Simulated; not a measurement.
**Phonons of TaC (Fm-3m) against volume**

Wanted: Grüneisen parameters and pressure coefficients of the modes of TaC (Fm-3m).

Main program and level: unnamed code; DFT LDA, scalar-relativistic, plane waves, PAW; PAW set soft_1.

Report form: the programs' logs are mostly left out.

The database entry behind the starting cell differs from later determinations by our own check (0.1 to 0.3 % short, probably kX units), so it need not match the best structure at ambient conditions.

### 1. Starting point

The structure is cubic, space group Fm-3m (No. 225). The conventional cell has a = 4.446 Å, b = 4.446 Å, c = 4.446 Å, α = 90.00°, β = 90.00°, γ = 90.00°. Nearest to C lie 6 Ta at 2.22 Å. Nearest to Ta lie 6 C at 2.22 Å. Farther neighbours are not listed.

### 2. Relaxation

Harmonic phonons are second derivatives at a point where the forces vanish, and they are wanted at zero stress, so atoms and cell are relaxed first.

The input, input.yaml:

```yaml
crystal:
  lattice:
    - [0.0, 2.223, 2.223]
    - [2.223, 0.0, 2.223]
    - [2.223, 2.223, 0.0]
  atoms:
    - { symbol: C, position: [0.5, 0.5, 0.5] }
    - { symbol: Ta, position: [0.0, 0.0, 0.0] }
kpoints:
  mp_grid: { grid: [16, 16, 16] }
hamiltonian:
  xc: lda
  pseudopotentials: { kind: paw, paw: { folder: soft_1 }, xc_functional: pbe }
scf:
  occupations: { method: gaussian, width: 0.1 }
output:
  forces: true
  stress: true
  eigenvalues: true
relax:
  adjacent_minimum: "off"
  f_tol: 0.005
  max_steps: 80
  cell: { stress_tol: 0.05 }
```

Run with:

```console
dft run input.yaml --threads 4 --pin off --max-ram 10240MiB --backend cpu --events-out ev --progress --plain --runs-dir out
```

Elapsed: 3.2 s, on 4 threads of AMD EPYC 7B13 (Zen 3), shared host; peak memory 0.41 GiB.

The steps of the relaxation:

```
step  energy less that of the first step (eV)  largest force component (eV/Å)  pressure (GPa)  volume (Å³)
   1                                   0.0000                          0.0000           -7.48        21.97
   2                                  -0.0081                          0.0000            4.79        21.22
   3                                  -0.0118                          0.0000           -0.16        21.51
   4                                  -0.0118                          0.0000            0.00        21.50
  5*                                  -0.0113                          0.0000           -0.04        21.50
```

Relaxation steps marked * repeat the geometry before them on a plane-wave basis chosen anew for their cell, so energy and pressure can jump there.

The run keeps the 48 symmetry operations that it works with, so distortions that break them were not tested.

| conventional cell, symmetrised | before | after | change |
| --- | --- | --- | --- |
| a (Å) | 4.446 | 4.414 | -0.7 % |
| b (Å) | 4.446 | 4.414 | -0.7 % |
| c (Å) | 4.446 | 4.414 | -0.7 % |
| volume (Å³/atom) | 10.99 | 10.75 | -2.1 % |

Final coordinates:

```xyz
2
Lattice="0.0000 2.2070 2.2070 2.2070 0.0000 2.2070 2.2070 2.2070 0.0000" Properties=species:S:1:pos:R:3 pbc="T T T"
C     2.2070    2.2070    2.2070
Ta    0.0000    0.0000    0.0000
```

Numbers from this step:

```yaml
pressure: -0.03803 GPa
volume_per_atom: 10.75 Å³
gap_on_the_k_mesh: 0 eV
```

In this step the volume went from 10.99 to 10.75 Å³/atom.

### 3. Tight relaxation

Phonons need small forces and stress, so the relaxation is finished with tight tolerances on 16×16×16 k points.

input.yaml, the sections that differ from step 2:

```yaml
crystal:
  lattice:
    - [0.0, 2.2070045029, 2.2070045029]
    - [2.2070045029, 0.0, 2.2070045029]
    - [2.2070045029, 2.2070045029, 0.0]
  atoms:
    - { symbol: C, position: [0.5, 0.5, 0.5] }
    - { symbol: Ta, position: [0.0, 0.0, 0.0] }
scf:
  occupations: { method: methfessel_paxton, width: 0.2 }
output:
  forces: true
  stress: true
  eigenvalues: true
  write_density: true
  write_potential: true
  elf: true
  volumetric_format: npy
relax:
  adjacent_minimum: "off"
  f_tol: 0.001
  max_steps: 60
  cell: { stress_tol: 0.01 }
# kpoints, hamiltonian: as in step 2
```

It took 2.4 s on 4 threads; peak memory 0.41 GiB.

Little changed from the start: no atom moved by 0.005 Å and no cell edge by 0.1 %.

This step gave:

```yaml
pressure: 1.16e-4 GPa
```

Electrostatic potential energy in the ac plane of the conventional cell at fractional y = 0.000, with atoms of C and Ta within 0.2 Å of it. With pseudopotentials it is smooth inside the atoms' cores, unlike the true potential.

Ten even steps from '0' (-48 eV) to '9' (18 eV), each cell a mean:
```
01489621489630
24699965799853
67899999999986
89999988899999
79998644579998
35997411258974
03786200148951
14896300148962
57998532469996
99999866789999
88999998999998
45799987999864
12589743599741
01489510378620
```
Columns run along a (4.4 Å; values clipped at the 3rd and 97th percentile), rows up along c (4.4 Å), edges of the conventional cell, whose origin can differ from the input's. Atoms in or near the plane, at fractional coordinates: C at (0.50, 0.00), C at (0.00, 0.50), Ta at (0.00, 0.00), Ta at (0.50, 0.50).

ELF in the ac plane of the conventional cell at fractional y = 0.000, with atoms of C and Ta within 0.2 Å of it. It is the smooth field of the valence electrons, not physical close to the nuclei.

Ten even steps from '0' (0.10) to '9' (0.74), each cell a mean:
```
48737942794496
98426999984269
53124677753124
44332233222344
99731477622589
68943887962797
06945941773792
27944964873794
99842699842699
77531245312467
32223444433223
76225899973147
79627976894388
17737920694594
```
Columns run along a (4.4 Å), rows up along c (4.4 Å), edges of the conventional cell, whose origin can differ from the input's. Atoms in or near the plane, at fractional coordinates: C at (0.50, 0.00), C at (0.00, 0.50), Ta at (0.00, 0.00), Ta at (0.50, 0.50).

Valence density in the ac plane of the conventional cell at fractional y = 0.000, with atoms of C and Ta within 0.2 Å of it. It is the smooth field of the valence electrons, not physical close to the nuclei.

Values in e/Å³, 14 rows by 14 columns, each cell a mean:
```
4.4 4.3 2.1 0.7 0.7 1.2 1.6 1.7 1.5 0.9 0.6 1.1 3.2 4.6
3.6 2.6 1.1 0.4 0.5 0.8 1.2 1.3 1.0 0.6 0.4 0.6 1.7 3.2
1.3 0.9 0.4 0.3 0.3 0.5 0.7 0.7 0.6 0.4 0.3 0.3 0.6 1.1
0.6 0.5 0.4 0.3 0.3 0.4 0.7 0.8 0.6 0.4 0.3 0.3 0.4 0.6
1.0 0.8 0.5 0.4 0.4 1.1 2.1 2.4 1.6 0.7 0.4 0.4 0.6 0.9
1.6 1.3 0.8 0.5 0.9 2.6 4.3 4.5 3.7 1.6 0.6 0.6 1.0 1.5
1.6 1.6 1.0 0.6 1.3 3.6 4.4 3.7 4.5 2.4 0.8 0.7 1.3 1.7
1.7 1.5 0.9 0.6 1.1 3.2 4.6 4.4 4.3 2.1 0.7 0.7 1.2 1.6
1.3 1.0 0.6 0.4 0.6 1.7 3.2 3.6 2.6 1.1 0.4 0.5 0.8 1.2
0.7 0.6 0.4 0.3 0.3 0.6 1.1 1.3 0.9 0.4 0.3 0.3 0.5 0.7
0.8 0.6 0.4 0.3 0.3 0.4 0.6 0.6 0.5 0.4 0.3 0.3 0.4 0.7
2.4 1.6 0.7 0.4 0.4 0.6 0.9 1.0 0.8 0.5 0.4 0.4 1.1 2.1
4.5 3.7 1.6 0.6 0.6 1.0 1.5 1.6 1.3 0.8 0.5 0.9 2.6 4.3
3.7 4.5 2.4 0.8 0.7 1.3 1.7 1.6 1.6 1.0 0.6 1.3 3.6 4.4
```
Columns run along a (4.4 Å), rows up along c (4.4 Å), edges of the conventional cell, whose origin can differ from the input's. Atoms in or near the plane, at fractional coordinates: C at (0.50, 0.00), C at (0.00, 0.50), Ta at (0.00, 0.00), Ta at (0.50, 0.50).

The forces vanish by symmetry and the pressure is 0.000 GPa, within the tolerances set. The cell now holds 10.75 Å³/atom.

### 4. Modes at rest

The force constants come from the linear response of the density to a displacement.

The modes at rest are the reference of the series.

input.yaml, the sections that differ from step 3:

```yaml
crystal:
  lattice:
    - [0.0, 2.2068843839, 2.2068843839]
    - [2.2068843839, 0.0, 2.2068843839]
    - [2.2068843839, 2.2068843839, 0.0]
  atoms:
    - { symbol: C, position: [0.5, 0.5, 0.5] }
    - { symbol: Ta, position: [0.0, 0.0, 0.0] }
output:
  eigenvalues: true
phonons:
  method: dfpt
# kpoints, hamiltonian, scf: as in step 3
# relax: removed
```

Run time: 6.9 s. Hardware: 4 threads; peak memory 0.65 GiB.

Numbers from this step:

```
sum-rule residual before enforcement                    : 1.33e-4 eV/Å²
point group                                             : m-3m
highest optical mode at the zone centre (no LO-TO term) : 574.3 cm⁻¹
lowest optical zone-centre mode                         : 574.3 cm⁻¹
```

Patterns of degenerate modes are one choice out of their space. The modes at Γ (shares of kinetic energy by element, %):

| mode | frequency (cm⁻¹) | symmetry | C % | Ta % |
| --- | --- | --- | --- | --- |
| 1 | 0.0 | acoustic | 6 | 94 |
| 2 | 0.0 | acoustic | 6 | 94 |
| 3 | 0.0 | acoustic | 6 | 94 |
| 4 | 574.3 | T1u | 94 | 6 |
| 5 | 574.3 | T1u | 94 | 6 |
| 6 | 574.3 | T1u | 94 | 6 |

Displacements in mode 6 (574.3 cm⁻¹), the largest set to 1:
```
C1   0.00  0.00  1.00
Ta2  0.00  0.00 -0.07
```

Before it was imposed, the acoustic sum rule was missed by 1.3e-4 eV/Å². Small misses are needed for a sound result but don't prove that mesh and cutoff are converged. The lowest optical mode is real, 574 cm⁻¹.

### 5. Ground state of a member: 1.06 times the volume at rest

The cell is set to 1.06 times the volume at rest; symmetry leaves nothing else free, so this is a single point.

input.yaml, the sections that differ from step 4:

```yaml
crystal:
  lattice:
    - [0.0, 2.2501676154, 2.2501676154]
    - [2.2501676154, 0.0, 2.2501676154]
    - [2.2501676154, 2.2501676154, 0.0]
  atoms:
    - { symbol: C, position: [0.5, 0.5, 0.5] }
    - { symbol: Ta, position: [0.0, 0.0, 0.0] }
output:
  forces: true
  stress: true
  eigenvalues: true
# kpoints, hamiltonian, scf: as in step 4
# phonons: removed
```

Elapsed: 0.77 s, on 4 threads; peak memory 0.39 GiB; 2.3 s of CPU time.

This step gave:

```yaml
pressure: -18.55 GPa
volume_per_atom: 11.39 Å³
```

The forces vanish by symmetry, at a pressure of -18.55 GPa.

### 6. Modes of this member: 1.06 times the volume at rest

The zone-centre modes follow for 1.06 times the volume at rest.

input.yaml, as its differences from that of step 5:

```diff
@@ -16,4 +16,4 @@
 output:
-  forces: true
-  stress: true
   eigenvalues: true
+phonons:
+  method: dfpt
```

Wall time 7.1 s (4 threads); peak memory 0.66 GiB.

Numbers from this step:

```yaml
sum_rule_residual_before_enforcement: 1.27e-4 eV/Å²
highest_optical_mode_at_the_zone_centre_no_lo_to_term: 510.0 cm⁻¹
lowest_optical_zone_centre_mode: 510.0 cm⁻¹
```

Patterns of degenerate modes are one choice out of their space. Modes at Γ, with each element's share of the kinetic energy:

```
mode  frequency (cm⁻¹)  symmetry  C %  Ta %
   1               0.0  acoustic    6    94
   2               0.0  acoustic    6    94
   3               0.0  acoustic    6    94
   4             510.0       T1u   94     6
   5             510.0       T1u   94     6
   6             510.0       T1u   94     6
```

The optical mode lies at 510.0 cm⁻¹.

For the highest optical mode at the zone centre (no LO-TO term), step 4 gave 574 cm⁻¹; this run, with volume ratio 1.06, gives 510 cm⁻¹ (-11 %).

### 7. Ground state of a member: 0.9 times the volume at rest

The cell is set to 0.9 times the volume at rest; symmetry leaves nothing else free, so this is a single point.

input.yaml, the sections that differ from step 6:

```yaml
crystal:
  lattice:
    - [0.0, 2.1307234457, 2.1307234457]
    - [2.1307234457, 0.0, 2.1307234457]
    - [2.1307234457, 2.1307234457, 0.0]
  atoms:
    - { symbol: C, position: [0.5, 0.5, 0.5] }
    - { symbol: Ta, position: [0.0, 0.0, 0.0] }
output:
  forces: true
  stress: true
  eigenvalues: true
# kpoints, hamiltonian, scf: as in step 6
# phonons: removed
```

The job ended after 0.75 s (4 threads; peak memory 0.37 GiB; 2.2 s of CPU time).

This step gave:

```
pressure        : 47.19 GPa
volume per atom : 9.673 Å³
```

The forces vanish by symmetry, at a pressure of 47.19 GPa.

### 8. Zone-centre modes of the member: 0.9 times the volume at rest

The zone-centre modes follow for 0.9 times the volume at rest.

input.yaml, as its differences from that of step 7:

```diff
@@ -16,4 +16,4 @@
 output:
-  forces: true
-  stress: true
   eigenvalues: true
+phonons:
+  method: dfpt
```

Wall time 6.7 s (4 threads); peak memory 0.63 GiB.

Numbers from this step:

- sum-rule residual before enforcement: 1.83e-5 eV/Å²
- highest optical mode at the zone centre (no LO-TO term): 691.2 cm⁻¹
- lowest optical zone-centre mode: 691.2 cm⁻¹

Patterns of degenerate modes are one choice out of their space. Modes at Γ, with each element's share of the kinetic energy:

```
mode  frequency (cm⁻¹)  symmetry  C %  Ta %
   1               0.0  acoustic    6    94
   2               0.0  acoustic    6    94
   3               0.0  acoustic    6    94
   4             691.2       T1u   94     6
   5             691.2       T1u   94     6
   6             691.2       T1u   94     6
```

The optical mode lies at 691.2 cm⁻¹.

For the highest optical mode at the zone centre (no LO-TO term), step 4 gave 574 cm⁻¹; this run, with volume ratio 0.9, gives 691 cm⁻¹ (+20 %).

### 9. The series together

The members are set side by side, also those not shown above.

Each row is one cell with its response, relaxed at fixed volume as far as symmetry leaves anything free; energies are extrapolated to zero smearing, and E0 is that at rest; shape and atoms are relaxed in each cell where symmetry leaves them free; all runs use 16×16×16 k points and Methfessel-Paxton smearing of 0.2 eV. State of the crystal along the series:

| volume ratio | V (Å³/atom) | pressure (GPa) | E - E0 (meV/atom) |
| --- | --- | --- | --- |
| 0.9 | 9.673 | 47.19 | 144.7 |
| 0.92 | 9.888 | 35.68 | 89.22 |
| 0.94 | 10.1 | 25.32 | 48.39 |
| 0.96 | 10.32 | 15.99 | 20.76 |
| 0.98 | 10.53 | 7.58 | 5.015 |
| 0.99 | 10.64 | 3.691 | 1.251 |
| 1 | 10.75 | 1.16e-4 | 0 |
| 1.02 | 10.96 | -6.836 | 4.648 |
| 1.04 | 11.18 | -13 | 18 |
| 1.06 | 11.39 | -18.55 | 39.21 |

Each mode is tracked from rest by its pattern, and modes that stay within 0.3 cm⁻¹ of each other stand once; shape and atoms are relaxed in each cell where symmetry leaves them free; all runs use 16×16×16 k points and Methfessel-Paxton smearing of 0.2 eV. Optical modes along the series:

| V (Å³/atom) | mode 4 T1u (cm⁻¹) |
| --- | --- |
| 9.673 | 691.2 |
| 9.888 | 666.7 |
| 10.1 | 642.8 |
| 10.32 | 619.5 |
| 10.53 | 596.6 |
| 10.64 | 585.4 |
| 10.75 | 574.3 |
| 10.96 | 552.4 |
| 11.18 | 531 |
| 11.39 | 510 |

From cubic fits (parabolas where under five rows exist) of ln ω and P against ln V through the rows within about 4 % of rest: γ = −d ln ω / d ln V and dω/dP = γ ω / B. Slopes at rest:

```
      mode  fitted frequency at rest (cm⁻¹)  Grüneisen parameter γ  dω/dP (cm⁻¹/GPa)
mode 4 T1u                            574.3                   1.92              3.07
```

### 10. Results

| Item | Value |
| --- | --- |
| members | 10 |
| highest optical mode at the zone centre (no LO-TO term), at rest | 574.3 cm⁻¹ |
| bulk modulus at rest | 360 GPa |
| mode 4 T1u, γ | 1.92 |

**Reading.** The series spans -18.5 to 47.2 GPa, and the slope at rest gives a bulk modulus of 360 GPa. The optical mode has γ = 1.92 and moves by 3.1 cm⁻¹ for each GPa. One k mesh and one cutoff serve the ground states and modes of all volumes. These are harmonic frequencies at zero temperature: anharmonic shifts, linewidths and thermal expansion are left out. Spin-orbit coupling is left out, which can matter for the heavy elements here. With no gap, or one that is small against the smearing, the frequencies hang on the k mesh and the smearing, most of all near Kohn anomalies. The runs are without spin polarisation, although the cell has an odd electron count. The PAW files were made for PBE; the program adapts parts of them to the functional of the run, but their partial waves stay those of PBE, an approximation that was not tested in this session. Only the zone centre was solved, so an instability at another wavevector cannot show here.

[Logs are printed without paths, hosts, clocks, repeated set-up lines and the standing remarks that a program may print on its own settings, such as how far it seeks lower states.]

[Hosts, paths, dates, database ids (printed as entryN), source tags and the programs' standing remarks are cut or masked in the printed files.]
